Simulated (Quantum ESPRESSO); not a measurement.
**Fixed-spin-moment curve of MnPd**

How stiff is the total moment of MnPd, and does E(M) have further minima?

Method: LDA; plane waves with GBRV 1.5 LDA potentials, no spin-orbit coupling, in Quantum ESPRESSO 7.5.

**1. Set-up**

Symmetry: P4/mmm, No. 123, tetragonal system. The conventional cell has a = 2.877 Å, b = 2.877 Å, c = 3.585 Å, α = 90.00°, β = 90.00°, γ = 90.00°. Mn has 8 Pd at 2.71 Å and 4 Mn at 2.88 Å nearest. Pd has 8 Mn at 2.71 Å and 4 Pd at 2.88 Å nearest. Farther neighbours are not listed.

Coordinates:

```cif
data_structure
_symmetry_space_group_name_H-M 'P4/mmm'
_symmetry_Int_Tables_number 123
_cell_length_a 2.8770
_cell_length_b 2.8770
_cell_length_c 3.5850
_cell_angle_alpha 90.000
_cell_angle_beta 90.000
_cell_angle_gamma 90.000
_cell_volume 29.67
loop_
_atom_site_label
_atom_site_type_symbol
_atom_site_symmetry_multiplicity
_atom_site_Wyckoff_symbol
_atom_site_fract_x
_atom_site_fract_y
_atom_site_fract_z
_atom_site_occupancy
Mn1 Mn 1 a 0.00000 0.00000 0.00000 1
Pd1 Pd 1 d 0.50000 0.50000 0.50000 1
```

The cell comes from the Crystallography Open Database.

**2. The free run**

pw.in

```
&CONTROL
  calculation = 'scf'
  prefix = 'pwscf'
  outdir = './tmp'
  pseudo_dir = './pseudo'
  disk_io = 'nowf'
/
&SYSTEM
  ibrav = 0
  celldm(1) = 8
  nat = 2
  ntyp = 2
  ecutwfc = 40
  ecutrho = 280
  nbnd = 24
  occupations = 'smearing'
  smearing = 'fd'
  degauss = 0.00999582
  nspin = 2
  starting_magnetization(1) = 0.2333
  starting_magnetization(2) = 0
/
&ELECTRONS
  conv_thr = 4d-09
  electron_maxstep = 150
  mixing_beta = 0.3
/
ATOMIC_SPECIES
Mn     54.9380 mn_lda_v1.5.uspp.F.UPF
Pd    106.4200 pd_lda_v1.4.uspp.F.UPF
CELL_PARAMETERS alat
   0.6795927575685    0.0000000000000    0.0000000000000
   0.0000000000000    0.6795927575685    0.0000000000000
   0.0000000000000    0.0000000000000    0.8468335195979
ATOMIC_POSITIONS crystal
Mn      0.0000000000    0.0000000000    0.0000000000
Pd      0.5000000000    0.5000000000    0.5000000000
K_POINTS automatic
10 10 10 0 0 0
```

Run with:

```
$ OMP_NUM_THREADS=1 mpirun -n 2 pw.x -nk 2 -in pw.in > pw.out
```

What it wrote:

```text
Program PWSCF v.7.5 starts

     Message from routine setup:
     using ibrav=0 with symmetry is DISCOURAGED, use correct ibrav instead

     K-points division:     npool     =       2
     Subspace diagonalization in iterative solution of the eigenvalue problem:

     G-vector sticks info
     --------------------
     sticks:   dense  smooth     PW     G-vecs:    dense   smooth      PW
     Sum         665     373    121                15821     6855    1263

     Using Slab Decomposition

     bravais-lattice index     =            0
     lattice parameter (alat)  =       8.0000  a.u.
     unit-cell volume          =     200.2468 (a.u.)^3
     number of atoms/cell      =            2
     number of atomic types    =            2
     number of electrons       =        31.00
     number of Kohn-Sham states=           24
     kinetic-energy cutoff     =      40.0000  Ry
     charge density cutoff     =     280.0000  Ry
     scf convergence threshold =      4.0E-09
     mixing beta               =       0.3000
     number of iterations used =            8  plain     mixing
     Exchange-correlation=  SLA  PZ   NOGX NOGC
                           (   1   1   0   0   0   0   0)

     celldm(1)=   8.000000  celldm(2)=   0.000000  celldm(3)=   0.000000
     celldm(4)=   0.000000  celldm(5)=   0.000000  celldm(6)=   0.000000

     crystal axes: (cart. coord. in units of alat)
               a(1) = (   0.679593   0.000000   0.000000 )
               a(2) = (   0.000000   0.679593   0.000000 )
               a(3) = (   0.000000   0.000000   0.846834 )

     reciprocal axes: (cart. coord. in units 2 pi/alat)
               b(1) = (  1.471469  0.000000  0.000000 )
               b(2) = (  0.000000  1.471469  0.000000 )
               b(3) = (  0.000000  0.000000  1.180870 )

     PseudoPot. # 1 for Mn read from file:
     mn_lda_v1.5.uspp.F.UPF
     Pseudo is Ultrasoft + core correction, Zval = 15.0
     Generated by new atomic code, or converted to UPF format
     Using radial grid of  859 points,  6 beta functions with:
                l(1) =   0
                l(2) =   0
                l(3) =   1
                l(4) =   1
                l(5) =   2
                l(6) =   2
     Q(r) pseudized with  8 coefficients,  rinner =    0.950   0.950   0.950
                                                       0.950   0.950

     PseudoPot. # 2 for Pd read from file:
     pd_lda_v1.4.uspp.F.UPF
     Pseudo is Ultrasoft + core correction, Zval = 16.0
     Generated by new atomic code, or converted to UPF format
     Using radial grid of  887 points,  6 beta functions with:
                l(1) =   0
                l(2) =   0
                l(3) =   1
                l(4) =   1
                l(5) =   2
                l(6) =   2
     Q(r) pseudized with  8 coefficients,  rinner =    1.130   1.130   1.130
                                                       1.130   1.130

     atomic species   valence    mass     pseudopotential
     Mn               15.00    54.93800     Mn( 1.00)
     Pd               16.00   106.42000     Pd( 1.00)

     Starting magnetic structure
     atomic species   magnetization
     Mn              0.233
     Pd              0.000

     16 Sym. Ops., with inversion, found

   Cartesian axes

     site n.     atom                  positions (alat units)
         1        Mn     tau(   1) = (   0.0000000   0.0000000   0.0000000  )
         2        Pd     tau(   2) = (   0.3397964   0.3397964   0.4234168  )

     number of k points=   126  Fermi-Dirac smearing, width (Ry)=  0.0100

     Number of k-points >= 100: set verbosity='high' to print them.

     Dense  grid:    15821 G-vectors     FFT dimensions: (  30,  30,  40)

     Smooth grid:     6855 G-vectors     FFT dimensions: (  24,  24,  27)

     Check: negative core charge=   -0.000035
     Generating pointlists ...
     new r_m :   0.2642 (alat units)  2.1136 (a.u.) for type    1
     new r_m :   0.2642 (alat units)  2.1136 (a.u.) for type    2

     Initial potential from superposition of free atoms

     starting charge      29.9999, renormalised to      31.0000

     negative rho (up, down):  3.901E-02 3.908E-02
     Starting wfcs are   25 randomized atomic wfcs

     Self-consistent Calculation

     iteration #  1     ecut=    40.00 Ry     beta= 0.30
     Davidson diagonalization with overlap
     ethr =  1.00E-02,  avg # of iterations =  4.2

     negative rho (up, down):  3.856E-02 3.863E-02

     total energy              =    -408.90731937 Ry
     estimated scf accuracy    <       4.25812801 Ry

     total magnetization       =     2.43 Bohr mag/cell
     absolute magnetization    =     2.56 Bohr mag/cell

     iteration #  2     ecut=    40.00 Ry     beta= 0.30
     Davidson diagonalization with overlap
     ethr =  1.00E-02,  avg # of iterations =  2.0

     negative rho (up, down):  3.914E-02 3.919E-02

     total energy              =    -409.43838189 Ry
     estimated scf accuracy    <       3.98931840 Ry

     total magnetization       =     2.38 Bohr mag/cell
     absolute magnetization    =     2.42 Bohr mag/cell

     iteration #  3     ecut=    40.00 Ry     beta= 0.30
     Davidson diagonalization with overlap
     ethr =  1.00E-02,  avg # of iterations =  1.3

     negative rho (up, down):  3.930E-02 3.919E-02

     total energy              =    -409.94603787 Ry
     estimated scf accuracy    <       0.16124371 Ry

     total magnetization       =     3.84 Bohr mag/cell
     absolute magnetization    =     3.86 Bohr mag/cell

     [... further iterations left out ...]

     iteration # 10     ecut=    40.00 Ry     beta= 0.30
     Davidson diagonalization with overlap
     ethr =  1.06E-07,  avg # of iterations =  1.3

     negative rho (up, down):  3.999E-02 3.941E-02

     total energy              =    -409.97792332 Ry
     estimated scf accuracy    <       0.00000473 Ry

     total magnetization       =     4.27 Bohr mag/cell
     absolute magnetization    =     4.31 Bohr mag/cell

     iteration # 11     ecut=    40.00 Ry     beta= 0.30
     Davidson diagonalization with overlap
     ethr =  1.52E-08,  avg # of iterations =  1.2

     negative rho (up, down):  3.999E-02 3.942E-02

     total energy              =    -409.97792411 Ry
     estimated scf accuracy    <       0.00000068 Ry

     total magnetization       =     4.27 Bohr mag/cell
     absolute magnetization    =     4.31 Bohr mag/cell

     iteration # 12     ecut=    40.00 Ry     beta= 0.30
     Davidson diagonalization with overlap
     ethr =  2.20E-09,  avg # of iterations =  1.6

     negative rho (up, down):  3.999E-02 3.942E-02

     total energy              =    -409.97792429 Ry
     estimated scf accuracy    <       0.00000002 Ry

     total magnetization       =     4.27 Bohr mag/cell
     absolute magnetization    =     4.31 Bohr mag/cell

     iteration # 13     ecut=    40.00 Ry     beta= 0.30
     Davidson diagonalization with overlap
     ethr =  5.74E-11,  avg # of iterations =  1.9

     negative rho (up, down):  3.999E-02 3.942E-02

     Magnetic moment per site  (integrated on atomic sphere of radius R)
     atom   1 (R=0.264)  charge= 13.5630  magn=  3.7652
     atom   2 (R=0.264)  charge= 14.3770  magn=  0.3617

     End of self-consistent calculation

     Number of k-points >= 100: set verbosity='high' to print the bands.

     the Fermi energy is    16.4292 ev

!    total energy              =    -409.97792429 Ry
     estimated scf accuracy    <          2.1E-09 Ry
     smearing contrib. (-TS)   =      -0.00566045 Ry
     internal energy E=F+TS    =    -409.97226385 Ry

     The total energy is F=E-TS. E is the sum of the following terms:
     one-electron contribution =    -146.52702935 Ry
     hartree contribution      =      92.99763043 Ry
     xc contribution           =     -57.43047982 Ry
     ewald contribution        =    -299.01238511 Ry

     total magnetization       =     4.27 Bohr mag/cell
     absolute magnetization    =     4.31 Bohr mag/cell

     convergence has been achieved in  13 iterations

=------------------------------------------------------------------------------=
   JOB DONE.
=------------------------------------------------------------------------------=
```

It took 50 s on 2 MPI ranks of Intel Xeon Platinum 8259CL at 2.50GHz (Skylake/Cascade Lake), shared host; peak memory 0.26 GiB; 1.7 min of CPU time.

Spin moment in the atom's sphere by atom:

```csv
atom,spin moment in the atom's sphere (μB)
Mn1,3.77
Pd2,0.36
```

This step gave:

* smearing term TS: 0.07701 eV
* magnetization: 4.267 μB
* absolute magnetization: 4.31 μB
* final state: ferromagnetic

**3. Moment fixed at 0 μB**

The two spin channels are filled to separate Fermi energies, so that the total moment meets the target. Half of the up one less the down one is the slope dE/dM.

Changes to pw.in since step 2:

```diff
@@ -14,3 +14,3 @@
   ecutrho = 280
-  nbnd = 24
+  nbnd = 26
   occupations = 'smearing'
@@ -19,4 +19,5 @@
   nspin = 2
-  starting_magnetization(1) = 0.2333
+  starting_magnetization(1) = 0.0117
   starting_magnetization(2) = 0
+  tot_magnetization = 0
 /
```

What it wrote:

```text
     [... lines left out ...]
Program PWSCF v.7.5 starts
     [... lines left out ...]
     number of atoms/cell      =            2
     [... lines left out ...]
     number of electrons       =        31.00 (up:  15.50, down:  15.50)
     number of Kohn-Sham states=           26
     kinetic-energy cutoff     =      40.0000  Ry
     charge density cutoff     =     280.0000  Ry
     scf convergence threshold =      4.0E-09
     [... lines left out ...]
     16 Sym. Ops., with inversion, found
     [... lines left out ...]
     number of k points=   126  Fermi-Dirac smearing, width (Ry)=  0.0100
     [... lines left out ...]
     iteration # 15     ecut=    40.00 Ry     beta= 0.30
     [... lines left out ...]
     Magnetic moment per site  (integrated on atomic sphere of radius R)
     atom   1 (R=0.264)  charge= 13.5889  magn=  0.0000
     atom   2 (R=0.264)  charge= 14.3138  magn= -0.0000
     [... lines left out ...]
     the spin up/dw Fermi energies are    16.0577   16.0577 ev
!    total energy              =    -409.91076111 Ry
     estimated scf accuracy    <          4.5E-10 Ry
     smearing contrib. (-TS)   =      -0.02292303 Ry
     [... lines left out ...]
     total magnetization       =    -0.00 Bohr mag/cell
     absolute magnetization    =     0.00 Bohr mag/cell
     convergence has been achieved in  15 iterations
```

Elapsed: 65 s, on 2 MPI ranks; peak memory 0.26 GiB; 2.2 min of CPU time.

Numbers from this step:

```yaml
magnetization: 0 μB
absolute_magnetization: 0 μB
half_the_difference_of_the_two_fermi_energies: 0 meV
largest_moment: 0 μB
```

**4. Moment fixed at 0.576 μB**

Changes to pw.in since step 3:

```diff
@@ -19,5 +19,5 @@
   nspin = 2
-  starting_magnetization(1) = 0.0117
+  starting_magnetization(1) = 0.0384
   starting_magnetization(2) = 0
-  tot_magnetization = 0
+  tot_magnetization = 0.576
 /
```

What it wrote:

```text
     [... lines left out ...]
Program PWSCF v.7.5 starts
     [... lines left out ...]
     number of atoms/cell      =            2
     [... lines left out ...]
     number of electrons       =        31.00 (up:  15.79, down:  15.21)
     number of Kohn-Sham states=           26
     kinetic-energy cutoff     =      40.0000  Ry
     charge density cutoff     =     280.0000  Ry
     scf convergence threshold =      4.0E-09
     [... lines left out ...]
     16 Sym. Ops., with inversion, found
     [... lines left out ...]
     number of k points=   126  Fermi-Dirac smearing, width (Ry)=  0.0100
     [... lines left out ...]
     iteration # 15     ecut=    40.00 Ry     beta= 0.30
     [... lines left out ...]
     Magnetic moment per site  (integrated on atomic sphere of radius R)
     atom   1 (R=0.264)  charge= 13.5882  magn=  0.6164
     atom   2 (R=0.264)  charge= 14.3147  magn= -0.0347
     [... lines left out ...]
     the spin up/dw Fermi energies are    15.9438   16.1862 ev
!    total energy              =    -409.91340781 Ry
     estimated scf accuracy    <          5.6E-10 Ry
     smearing contrib. (-TS)   =      -0.02187136 Ry
     [... lines left out ...]
     total magnetization       =     0.58 Bohr mag/cell
     absolute magnetization    =     0.68 Bohr mag/cell
     convergence has been achieved in  15 iterations
```

The job ended after 59 s (2 MPI ranks; peak memory 0.26 GiB).

Spin moment in the atom's sphere by atom:

```csv
atom,spin moment in the atom's sphere (μB)
Mn1,0.616
Pd2,-0.035
```

Numbers from this step:

```
magnetization                                 : 0.576 μB
absolute magnetization                        : 0.683 μB
half the difference of the two Fermi energies : -121.2 meV
```

**5. Moment fixed at 1.152 μB**

Changes to pw.in since step 4:

```diff
@@ -19,5 +19,5 @@
   nspin = 2
-  starting_magnetization(1) = 0.0384
+  starting_magnetization(1) = 0.0768
   starting_magnetization(2) = 0
-  tot_magnetization = 0.576
+  tot_magnetization = 1.152
 /
```

What it wrote:

```text
     [... lines left out ...]
Program PWSCF v.7.5 starts
     [... lines left out ...]
     number of atoms/cell      =            2
     [... lines left out ...]
     number of electrons       =        31.00 (up:  16.08, down:  14.92)
     number of Kohn-Sham states=           26
     kinetic-energy cutoff     =      40.0000  Ry
     charge density cutoff     =     280.0000  Ry
     scf convergence threshold =      4.0E-09
     [... lines left out ...]
     16 Sym. Ops., with inversion, found
     [... lines left out ...]
     number of k points=   126  Fermi-Dirac smearing, width (Ry)=  0.0100
     [... lines left out ...]
     iteration # 14     ecut=    40.00 Ry     beta= 0.30
     [... lines left out ...]
     Magnetic moment per site  (integrated on atomic sphere of radius R)
     atom   1 (R=0.264)  charge= 13.5865  magn=  1.2009
     atom   2 (R=0.264)  charge= 14.3177  magn= -0.0416
     [... lines left out ...]
     the spin up/dw Fermi energies are    15.8752   16.2901 ev
!    total energy              =    -409.92051282 Ry
     estimated scf accuracy    <          2.2E-09 Ry
     smearing contrib. (-TS)   =      -0.01986421 Ry
     [... lines left out ...]
     total magnetization       =     1.15 Bohr mag/cell
     absolute magnetization    =     1.31 Bohr mag/cell
     convergence has been achieved in  14 iterations
```

Wall time 53 s (2 MPI ranks); peak memory 0.26 GiB.

Numbers from this step:

```
magnetization                                 : 1.152 μB
absolute magnetization                        : 1.313 μB
half the difference of the two Fermi energies : -207.4 meV
largest moment                                : 1.201 μB
```

**6. What a mistake does**

One input was spoiled on purpose, to see how the program answers.

pw.in

```
&CONTROL
  calculation = 'scf'
  prefix = 'pwscf'
  outdir = './tmp'
  pseudo_dir = './pseudo'
  disk_io = 'nowf'
/
&SYSTEM
  ibrav = 0
  nat = 2
  ntyp = 2
  ecutwfc = 40
  ecutrho = 280
  nbnd = 24
  occupations = 'smearing'
  smearing = 'fd'
  degauss = 0.00999582
  nspin = 2
  starting_magnetization(1) = 0.2333
  starting_magnetization(2) = 0
/
&ELECTRONS
  conv_thr = 4d-09
  electron_maxstep = 100
  mixing_beta = 0.003
  mixing_ndim = 1
/
ATOMIC_SPECIES
Mn     54.9380 mn_lda_v1.5.uspp.F.UPF
Pd    106.4200 pd_lda_v1.4.uspp.F.UPF
CELL_PARAMETERS angstrom
   2.8770000000    0.0000000000    0.0000000000
   0.0000000000    2.8770000000    0.0000000000
   0.0000000000    0.0000000000    3.5850000000
ATOMIC_POSITIONS crystal
Mn      0.0000000000    0.0000000000    0.0000000000
Pd      0.5000000000    0.5000000000    0.5000000000
K_POINTS automatic
10 10 10 0 0 0
```

What it wrote:

```text
     [... lines left out ...]
Program PWSCF v.7.5 starts
     [... lines left out ...]
     number of atoms/cell      =            2
     [... lines left out ...]
     number of electrons       =        31.00
     number of Kohn-Sham states=           24
     kinetic-energy cutoff     =      40.0000  Ry
     charge density cutoff     =     280.0000  Ry
     scf convergence threshold =      4.0E-09
     [... lines left out ...]
     16 Sym. Ops., with inversion, found
     [... lines left out ...]
     number of k points=   126  Fermi-Dirac smearing, width (Ry)=  0.0100
     [... lines left out ...]
     iteration # 61     ecut=    40.00 Ry     beta= 0.00
     [... lines left out ...]
[key lines of the parts left out:]
total energy              =    -409.98371685 Ry
total magnetization       =     4.29 Bohr mag/cell
```

Elapsed: 4 min, on 2 MPI ranks; peak memory 0.25 GiB.

Residual by cycle:

cycle, log10 residual and a bar from the least value:
```
        1        1.8 ##############################
        6        1.2 #####################
       12        0.9 #################
       17        0.8 ###############
       22        0.7 ##############
       28        0.7 ############
       33        0.5 ###########
       39        0.3 #######
       44        0.2 #####
       49        0.1 ####
       55        0.0 ##
       60       -0.1
```

The run was cut off at its time limit.

After 60 cycles the residual stands at 0.72.

The fault put into the input: mixing far too weak.

**7. The curve**

The runs not shown differ in the target, the start and the number of states alone. The point at 4.27 μB is the free run, entered with slope zero.

Energy over the lowest against total spin moment:

```csv
total spin moment (μB a cell),energy over the lowest (meV a cell)
0.00,914
0.58,878
1.15,781
1.73,646
2.30,490
2.88,321
3.46,151
4.03,19.7
4.27,0
4.61,61.2
5.18,447
5.76,1248
```

dE/dM against total spin moment:

```csv
total spin moment (μB a cell),dE/dM (meV/μB)
0.00,-0.0163
0.58,-121
1.15,-207
1.73,-256
2.30,-284
2.88,-301
3.46,-279
4.03,-148
4.27,0
4.61,354
5.18,1020
5.76,1720
```

The largest site moment by total spin moment:

```csv
total spin moment (μB a cell),largest site moment (μB)
0.00,9.1e-6
0.58,0.616
1.15,1.20
1.73,1.75
2.30,2.26
2.88,2.76
3.46,3.22
4.03,3.62
4.27,3.77
4.61,3.95
5.18,4.18
5.76,4.36
```

**8. Summary of results**

```
moment of the free run                              : 4.27 μB a cell
energy at zero total moment                         : 914 meV a cell over the lowest
ΔE/ΔM² from the lowest point to 4.61 and to 4.03 μB : 525 and 357 meV/μB²
```

**Reading.** At zero total moment the site moments vanish, so the 914 meV a cell is the energy of forming them. The points show one minimum alone. The cell holds one seeded atom, so opposed orders, which may lie lower, cannot form in it. Energies are free energies at an electronic temperature of 1580 K, which lowers moments and differences where the moments are itinerant.

[Logs and program files are shortened in this print: banners, set-up blocks, solver, clock and traceback lines can be left out without a mark of their own.]

[Logs are printed without paths, hosts, clocks, repeated set-up lines and the standing remarks that a program may print on its own settings, such as how far it seeks lower states.]

[Hosts, paths, dates, database ids (printed as entryN), source tags and the programs' standing remarks are cut or masked in the printed files.]

[Where a cell is said to come from a database of computed structures, the database is the Materials Project.]
